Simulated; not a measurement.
# Magnetic state of La2AlCo2C from several starts

A self-consistent run ends on one state, which hangs on the start. Several orders of La2AlCo2C are therefore started and their energies compared.

Program: an electronic-structure code. Level of theory: LDA; plane-wave spin-polarised DFT, collinear, default PAW files, self-consistent single point. Results are calculated unless marked as measured.

## 1. The structure

Symmetry: Immm, No. 71, orthorhombic system. The conventional cell has a = 4.184 Å, b = 6.116 Å, c = 9.091 Å, α = 90.00°, β = 90.00°, γ = 90.00°. Nearest to La lie 2 C at 2.71 Å. Nearest to Al lie 4 Co at 2.44 Å. Nearest to Co lie 1 C at 1.79 Å and 2 Al at 2.44 Å. Nearest to C lie 2 Co at 1.79 Å and 4 La at 2.71 Å. Farther neighbours are not listed.

## 2. Run 1 (ferro ++)

The first start has every moment pointing the same way.

The input, input.yaml:

```yaml
crystal:
  lattice:
    - [-2.09205, 3.05805, 4.5455]
    - [2.09205, -3.05805, 4.5455]
    - [2.09205, 3.05805, -4.5455]
  atoms:
    - { symbol: La, position: [0.18923, 0.68923, 0.5] }
    - { symbol: La, position: [0.81077, 0.31077, 0.5] }
    - { symbol: Al, position: [0.5, 0.5, 0.0] }
    - { symbol: Co, position: [0.29332, 0.0, 0.29332], spin: 2.0 }
    - { symbol: Co, position: [0.70668, 0.0, 0.70668], spin: 2.0 }
    - { symbol: C, position: [0.0, 0.0, 0.0] }
magnetization:
  spin_polarized: true
kpoints:
  mp_grid: { grid: [10, 10, 10] }
hamiltonian:
  xc: lda
scf:
  occupations: { method: fermi_dirac, width: 0.15 }
  lower_state_search: "off"
checkpoint:
  write: ground.run
  compress: false
  write_wavefunctions: false
  write_every: 100000
```

On the command line:

```sh
$ dft run input.yaml --threads 4 --pin off --max-ram 8192MiB --backend cpu --events-out ev --progress --plain --runs-dir out
```

Numbers of over 12 decimals in the logs are rounded to 6 here.

What it wrote:

```text
band count auto-derived: 42 (N_el = 63.0; filled up to band 32; 41 by the electrons, moments and atoms)
Engine: dft, aarch64-unknown-linux-gnu
Pseudopotentials: kind: paw
Pseudopotential: La, paw, valence charge 11, recommended cutoff 420 eV (normal), La.paw
Pseudopotential: Al, paw, valence charge 3, recommended cutoff 420 eV (normal), Al.paw
Pseudopotential: Co, paw, valence charge 17, recommended cutoff 420 eV (normal), Co.paw
Pseudopotential: C, paw, valence charge 4, recommended cutoff 420 eV (normal), C.paw
Functional definition: SPW92
  exchange = slater_x
  correlation = pw_c
Crystal: 6 atoms, lattice volume = 116.321 Å³
Basis set: ecut = 420 eV, 2263 PW (Γ)
Bands: 42, of which v1, the nominal top of the filled ones, is band 32 counted from 1 (31 counted from 0)
Symmetry: 8 space group operations
Space group: Immm (ITA 71), of the structure as read, at distance tolerance 4.9e-5 Å
Magnetic group: BNS 71.533 (UNI 631), of the structure as read, at distance tolerance 4.9e-5 Å
k-points: 171 of 1000
Non-local potential: La, projectors of the file, l = 0: 3, l = 1: 2, l = 2: 2, l = 3: 3
Non-local potential: Al, projectors of the file, l = 0: 2, l = 1: 2, l = 2: 1
Non-local potential: Co, projectors of the file, l = 0: 3, l = 1: 2, l = 2: 3, l = 3: 1
Non-local potential: C, projectors of the file, l = 0: 2, l = 1: 2, l = 2: 1
PAW form: soft (Blöchl's): semilocal exchange-correlation on the pseudo side does not see the compensation charge
PAW frozen core: La, regenerated for the run's functional, and the local potential with it (the file was generated under x = pbe(κ = 0.804, μ = 0.219515), c = pbe(β = 0.066725))
PAW frozen core: Al, regenerated for the run's functional, and the local potential with it (the file was generated under x = pbe(κ = 0.804, μ = 0.219515), c = pbe(β = 0.066725))
PAW frozen core: Co, regenerated for the run's functional, and the local potential with it (the file was generated under x = pbe(κ = 0.804, μ = 0.219515), c = pbe(β = 0.066725))
PAW frozen core: C, regenerated for the run's functional, and the local potential with it (the file was generated under x = pbe(κ = 0.804, μ = 0.219515), c = pbe(β = 0.066725))
PAW one-centre angular grid: La, 590 points (default); XC on 64 Gauss nodes
PAW one-centre angular grid: Al, 110 points (default); XC on 64 Gauss nodes
PAW one-centre angular grid: Co, 590 points (default); XC on 64 Gauss nodes
PAW one-centre angular grid: C, 110 points (default); XC on 64 Gauss nodes
Initial density: superposition of atomic densities (chi_scale 0.1, normalization cell, long waves kept (reshape's long-wave potential 0.00 eV rms))
Starting moments: Σ|m| = 4 μB on 2 of 6 sites
Initial wavefunctions: pseudopotential atomic-orbital guess
Functional: x = slater, c = lda
SCF iter   1: F=—  HF=-23036.486002 eV  |F-HF|=—  |Δ(HF+E_count)|=         —  Δρ=9.70e-2 (↑9.70e-2 ↓2.90e-2)  dr2=9.15e0  dr2_m=2.09e0  M=1.815 μB ∫|m|=2.603 μB  β_m=0.30  ethr=3.10e-3  ⟨swp⟩=4.9  Hψ=58169  notcnv=0
preconditioner: auto → Kerker (q_TF=auto, 2.463 Å⁻¹)  [metal: Δε(μ)=0.008 eV  Ē_g=8.181 eV  σ=0.150 eV  W_gap=0.01  n_scr=28 (ndim 8)  ℏωp=22.6 eV  f_vac=0.000  D(μ)=5.86/eV (n_scr^D=48)]
spin=Collinear: Kerker preconditioning applied to the charge; magnetization (m = ρ↑ − ρ↓) channel mixes plain (no charge-response kernel on spin).
SCF iter   2: F=—  HF=-23036.649942 eV  |F-HF|=—  |Δ(HF+E_count)|=   1.64e-1  Δρ=1.14e-1 (↑1.77e-2 ↓1.14e-1)  dr2=1.55e1  dr2_m=3.97e0  M=0.955 μB ∫|m|=1.556 μB  β_m=0.30  ethr=3.10e-3  ⟨swp⟩=3.9  Hψ=36048  notcnv=0  defer=1
SCF iter   3: F=—  HF=-23035.919113 eV  |F-HF|=—  |Δ(HF+E_count)|=   7.31e-1  Δρ=4.21e-2 (↑4.21e-2 ↓4.02e-2)  dr2=1.51e0  dr2_m=1.62e0  M=1.001 μB ∫|m|=1.692 μB  β_m=0.30  ethr=3.10e-3  ⟨swp⟩=3.1  Hψ=27294  notcnv=0
SCF iter   4: F=—  HF=-23035.657779 eV  |F-HF|=—  |Δ(HF+E_count)|=   2.61e-1  Δρ=3.67e-2 (↑3.67e-2 ↓2.32e-2)  dr2=2.78e-1  dr2_m=9.20e-1  M=0.944 μB ∫|m|=1.646 μB  β_m=0.30  ethr=2.40e-3  ⟨swp⟩=3.3  Hψ=25918  notcnv=0  defer=1
SCF iter   5: F=—  HF=-23035.698796 eV  |F-HF|=—  |Δ(HF+E_count)|=   4.10e-2  Δρ=3.59e-2 (↑1.99e-2 ↓3.59e-2)  dr2=4.17e-1  dr2_m=8.20e-1  M=0.771 μB ∫|m|=1.390 μB  β_m=0.30  ethr=4.41e-4  ⟨swp⟩=3.0  Hψ=27242  notcnv=0
SCF iter   6: F=—  HF=-23035.713067 eV  |F-HF|=—  |Δ(HF+E_count)|=   1.43e-2  Δρ=2.48e-2 (↑2.48e-2 ↓1.90e-2)  dr2=4.90e-2  dr2_m=5.09e-1  M=0.717 μB ∫|m|=1.316 μB  β_m=0.30  ethr=4.41e-4  ⟨swp⟩=2.1  Hψ=19560  notcnv=0
SCF iter   7: F=—  HF=-23035.744740 eV  |F-HF|=—  |Δ(HF+E_count)|=   3.17e-2  Δρ=2.02e-2 (↑2.02e-2 ↓1.89e-2)  dr2=5.92e-3  dr2_m=4.06e-1  M=0.617 μB ∫|m|=1.175 μB  β_m=0.30  ethr=7.79e-5  ⟨swp⟩=1.5  Hψ=16955  notcnv=0
SCF iter   8: F=—  HF=-23035.770385 eV  |F-HF|=—  |Δ(HF+E_count)|=   2.56e-2  Δρ=1.74e-2 (↑1.74e-2 ↓1.74e-2)  dr2=9.22e-4  dr2_m=3.22e-1  M=0.534 μB ∫|m|=1.046 μB  β_m=0.30  ethr=9.39e-6  ⟨swp⟩=2.0  Hψ=25645  notcnv=0
Mixer restart at iter 8: flushing history
spin-set hold released at iteration 8 (site moments contracting): the magnetisation degrees of freedom join the quasi-Newton model from the next iteration; the mixer history was flushed
SCF iter   9: F=—  HF=-23035.789498 eV  |F-HF|=—  |Δ(HF+E_count)|=   1.91e-2  Δρ=1.55e-2 (↑1.55e-2 ↓1.50e-2)  dr2=7.43e-4  dr2_m=2.49e-1  M=0.467 μB ∫|m|=0.937 μB  β_m=0.30  ethr=1.46e-6  ⟨swp⟩=2.0  Hψ=25129  notcnv=0
[...]
SCF iter  12: F=—  HF=-23035.857262 eV  |F-HF|=—  |Δ(HF+E_count)|=   1.02e-3  Δρ=8.74e-4 (↑5.23e-4 ↓8.74e-4)  dr2=7.48e-4  dr2_m=3.39e-4  M=-0.005 μB ∫|m|=0.054 μB  β_m=0.82  ethr=5.20e-7  ⟨swp⟩=2.0  Hψ=26567  notcnv=0
SCF iter  13: F=—  HF=-23035.857823 eV  |F-HF|=—  |Δ(HF+E_count)|=   5.61e-4  Δρ=9.29e-4 (↑9.29e-4 ↓7.31e-4)  dr2=2.62e-3  dr2_m=1.65e-5  M=-0.000 μB ∫|m|=0.015 μB  β_m=0.91  ethr=5.20e-7  ⟨swp⟩=2.1  Hψ=25859  notcnv=0
SCF iter  14: F=—  HF=-23035.857753 eV  |F-HF|=—  |Δ(HF+E_count)|=   6.95e-5  Δρ=5.32e-4 (↑5.32e-4 ↓4.43e-4)  dr2=9.22e-4  dr2_m=2.98e-6  M=0.000 μB ∫|m|=0.006 μB  β_m=0.75  ethr=5.20e-7  ⟨swp⟩=1.5  Hψ=15940  notcnv=0
SCF iter  15: F=—  HF=-23035.857708 eV  |F-HF|=—  |Δ(HF+E_count)|=   4.48e-5  Δρ=9.28e-5 (↑9.28e-5 ↓8.63e-5)  dr2=3.42e-5  dr2_m=1.46e-7  M=-0.000 μB ∫|m|=0.001 μB  β_m=0.63  ethr=5.20e-7  ⟨swp⟩=1.7  Hψ=16372  notcnv=0
SCF iter  16: F=—  HF=-23035.857697 eV  |F-HF|=—  |Δ(HF+E_count)|=   1.11e-5  Δρ=1.82e-5 (↑1.82e-5 ↓1.49e-5)  dr2=1.39e-6  dr2_m=2.59e-8  M=-0.000 μB ∫|m|=0.000 μB  β_m=0.67  ethr=5.43e-8  ⟨swp⟩=1.9  Hψ=16383  notcnv=0
iter 17 did not close the SCF: its close was put off for a magnetic moment that had not settled (scf_convergence_deferred on its scf_iter line)
SCF iter  17: F=-23035.857697 eV  HF=-23035.857697 eV  |F-HF|=7.25e-9  |Δ(HF+E_count)|=   3.14e-9  Δρ=2.33e-6 (↑2.33e-6 ↓1.21e-6)  dr2=1.28e-8  dr2_m=1.23e-9  M=-0.000 μB ∫|m|=0.000 μB  β_m=0.74  ethr=1.59e-10  ⟨swp⟩=2.3  Hψ=42020  notcnv=0
iter 18 did not close the SCF: its close was put off for a magnetic moment that had not settled (scf_convergence_deferred on its scf_iter line)
SCF iter  18: F=-23035.857697 eV  HF=-23035.857697 eV  |F-HF|=1.88e-9  |Δ(HF+E_count)|=  3.27e-10  Δρ=8.01e-7 (↑8.01e-7 ↓6.69e-7)  dr2=3.15e-9  dr2_m=7.46e-11  M=-0.000 μB ∫|m|=0.000 μB  β_m=0.87  ethr=2.03e-11  ⟨swp⟩=1.7  Hψ=36028  notcnv=0
SCF iter  19: F=-23035.857697 eV  HF=-23035.857697 eV  |F-HF|=1.28e-9  |Δ(HF+E_count)|=  1.71e-10  Δρ=6.07e-7 (↑6.07e-7 ↓5.55e-7)  dr2=1.42e-9  dr2_m=1.80e-12  M=0.000 μB ∫|m|=0.000 μB  ethr=5.00e-12  ⟨swp⟩=1.6  Hψ=34012  notcnv=0
WARN: the starting moments were not kept: the SCF closed with an absolute magnetisation of 3.5e-6 μB, where they sum to 4 μB in size (2 sites). That is at most 0.1 of that sum. Measured as dr2_m measures the in/out step, that magnetisation stands 3.0e-12 eV from none, at or under the dr2_threshold of 1.0e-7 eV: it is no larger than a step whose dr2_m would equal this threshold. The system may hold no moment; this SCF [...]
SCF 1 converged in 19 iterations: F = -23035.857697 eV  dr2 = 1.42e-9
  greatest PAW one-centre occupation: 1.001 electrons in one spin orbital (limit 2), on the Co atom at site 4 (counted from 0), in its partial waves of l = 1
SCF converged after 19 iterations
Magnetization: 0.0000 μB (31.5000 up, 31.5000 down)
Absolute magnetization: 0.0000 μB (∫|ρ↑−ρ↓|, with the PAW one-centre terms)
Spin contamination: 0.0000 ħ² per cell (⟨S²⟩ above its minimum at these occupations)
Per-site moments (μB) at R_I (Å): [(-1.2840569924323164e-7, 1.117264), (-1.284056992188737e-7, 1.117264), (-1.4288797465289423e-7, 1.008270), (6.657474139679926e-7, 0.740014), (6.65747413941007e-7, 0.740014), (2.3860014678087304e-7, 0.740014)]
Free energy (F): -23035.857697 eV
Harris-Foulkes:  -23035.857697 eV  (|F-HF|=1.28e-9)
Internal energy: -23035.514533 eV  (E = F + TS)
E sigma→0 (E₀):  -23035.686115 eV
Entropy (-TS):   -0.343164 eV (-57.194 meV/atom)
Fermi energy:    11.720718 eV
--- Per-component energies (eV) ---
  E_band       = -737.979783
  E_kinetic    = 1406.169820
  E_local      = -9492.235859  (includes V_loc(G=0)·N_el)
  E_nonlocal   = 1154.723723
  E_hartree    = 4055.627505
  E_xc         = -678.880226
  E_vxc        = -792.487056  (∫ρ·V_xc dr)
  E_paw        = -13927.928254  (= ΣΔE_a)
  E_vpaw       = -1125.409597  (= ΣTr[D̂ρ^β])
  E_aug_tail   = 0.000073  (compensation charges beyond the density's cutoff)
  E_ewald      = -5554.591798
  E_core_change = 1.600483  (= ΣΔE_core)
  E_smearing   = -0.343164  (= −TS)
  E_closure    = -0.000000  (closes the sum)
  Σ components = -23035.857697   (vs F -23035.857697, Δ=0.00e0)
```

Run time: 54 s. Hardware: 4 threads of Arm Neoverse V1, shared host; peak memory 1.2 GiB.

Reading the cycles: dr2 is the Hartree energy of the density residual (eV), the measure of convergence; HF is the Harris–Foulkes estimate of the energy, which meets the free energy F at convergence.

The site moment vanishes on all atoms.

The run ends non-magnetic by the rule used here (no moment over 0.15 μB; the largest is 0.000).

## 3. Run 2 (antiferro +−)

Opposed moments come next; the k mesh has the same density, so that energies compare.

Edit input.yaml of step 2 so:

```diff
@@ -10,3 +10,3 @@
     - { symbol: Co, position: [0.29332, 0.0, 0.29332], spin: 2.0 }
-    - { symbol: Co, position: [0.70668, 0.0, 0.70668], spin: 2.0 }
+    - { symbol: Co, position: [0.70668, 0.0, 0.70668], spin: -2.0 }
     - { symbol: C, position: [0.0, 0.0, 0.0] }
```

What it wrote:

```text
[...]
Crystal: 6 atoms, lattice volume = 116.321 Å³
Basis set: ecut = 420 eV, 2263 PW (Γ)
Bands: 42, of which v1, the nominal top of the filled ones, is band 32 counted from 1 (31 counted from 0)
Symmetry: 4 space group operations
[...]
k-points: 171 of 1000 (time reversal used)
[...]
Starting moments: Σ|m| = 4 μB on 2 of 6 sites
Starting magnetic order: antiferromagnet; an inversion exchanges its spin sublattices: spin-degenerate at every k-point
[...]
SCF iter   1: F=—  HF=-23036.632826 eV  |F-HF|=—  |Δ(HF+E_count)|=         —  Δρ=7.09e-2 (↑7.09e-2 ↓7.09e-2)  dr2=1.01e1  dr2_m=1.59e0  M=-0.000 μB ∫|m|=2.735 μB  β_m=0.30  ethr=3.10e-3  ⟨swp⟩=4.7  Hψ=59048  notcnv=0
[...]
SCF iter  23: F=-23035.857697 eV  HF=-23035.857697 eV  |F-HF|=6.21e-9  |Δ(HF+E_count)|=  2.33e-10  Δρ=1.43e-6 (↑1.43e-6 ↓1.07e-6)  dr2=6.72e-9  dr2_m=4.72e-11  M=-0.000 μB ∫|m|=0.000 μB  ethr=2.30e-11  ⟨swp⟩=1.4  Hψ=30421  notcnv=0
[...]
SCF 1 converged in 23 iterations: F = -23035.857697 eV  dr2 = 6.72e-9
[...]
SCF converged after 23 iterations
Magnetization: -0.0000 μB (31.5000 up, 31.5000 down)
Absolute magnetization: 0.0000 μB (∫|ρ↑−ρ↓|, with the PAW one-centre terms)
[...]
Per-site moments (μB) at R_I (Å): [(2.722625323936863e-7, 1.117264), (2.722625323691182e-7, 1.117264), (1.7945081208023717e-7, 1.008270), (2.2865935099598504e-6, 0.740014), (-8.404534231382076e-6, 0.740014), (9.574373940149863e-8, 0.740014)]
Free energy (F): -23035.857697 eV
[...]
Internal energy: -23035.514534 eV  (E = F + TS)
E sigma→0 (E₀):  -23035.686116 eV
Entropy (-TS):   -0.343163 eV (-57.194 meV/atom)
Fermi energy:    11.720711 eV
[...]
```

Wall time 2 min (4 threads); peak memory 1.3 GiB.

The site moment vanishes on all atoms.

The run ends non-magnetic by the rule used here (no moment over 0.15 μB; the largest is 0.000).

## 4. What came out

```
lowest state found        : non-magnetic
starts that kept a moment : 0 of 2
```

In words: None of the 2 starts keeps a moment, so these runs find no magnetism at this level; orders in larger cells may still exist. The runs' energies spread over under 0.001 meV an atom.

**Limits.** Only free energies at a smearing of 0.15 eV are compared; with states at the Fermi level the differences shift at zero width. Only the starts of this study were tried, which is no proof of the ground state: further patterns and wavevectors are not in the ranking. The cell is a database entry; whether it is the phase that this substance takes at low temperature was not checked, so the results belong to this structure alone. The program's own search for lower states was off in the run that this rests on.

[Logs and program files are shortened in this print: banners, set-up blocks, solver, clock and traceback lines can be left out without a mark of their own.]

[Logs are printed without paths, hosts, clocks, repeated set-up lines and the standing remarks that a program may print on its own settings, such as how far it seeks lower states.]

[Hosts, paths, dates, database ids (printed as entryN), source tags and the programs' standing remarks are cut or masked in the printed files.]

[Where a cell is said to come from a database of computed structures, the database is the Materials Project.]
